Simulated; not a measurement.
G0W0 rungs for GaAs (F-43m).

```yaml
crystal:
  lattice:
    - [0.00000, 2.82685, 2.82685]
    - [2.82685, 0.00000, 2.82685]
    - [2.82685, 2.82685, 0.00000]
  atoms:
    - { symbol: Ga, position: [0.00000, 0.00000, 0.00000] }
    - { symbol: As, position: [0.25000, 0.25000, 0.25000] }
```

The cell and positions come from the Crystallography Open Database and are kept as given unless a step says otherwise.

Runs so far (start PBE, PAW set soft_1 files, 6×6×6 mesh). Times are wall times on 1 × NVIDIA H100 80GB HBM3 (shared by 6 runs) with 3 threads of AMD EPYC 7R13 (Zen 3), shared host, good to a factor of about two.

```csv
bands summed,cutoff (eV),gap on the mesh (eV),time
50,50,1.344,14 s
116,100,1.311,19 s
202,150,1.235,20 s
348,220,1.175,21 s
```

**Question.** What should the next rung give, with 547 bands and screening to 300 eV, and where is the limit?

The error falls about as one over the bands when the cutoff rises with them. A line through the two highest rungs given predicts 1.145 eV; the run gave 1.112 eV, a miss of 0.033 eV, so the law fails here: the steps don't follow it yet. The two highest rungs put the limit near 1.002 eV, the pair below near 1.093 eV; neither can be trusted until a further rung is run.

Gaps are over the mesh's points; an edge off the mesh would be missed. Limits: not at the basis limit; mesh may overstate the screening; no spin-orbit coupling; coarse k mesh.

[Paths, hosts, dates, memory and timing lines, banners, echoed tables and standing remarks are left out of the program output.]

[Logs are printed without paths, hosts, clocks, repeated set-up lines and the standing remarks that a program may print on its own settings, such as how far it seeks lower states.]

[Runs of the session that timed out or met a known fault of the program may be left out.]

[Cells called generated may have been cut or substituted from an entry of the Crystallography Open Database or the Materials Project.]

[Hosts, paths, dates, database ids (printed as entryN), source tags and the programs' standing remarks are cut or masked in the printed files.]
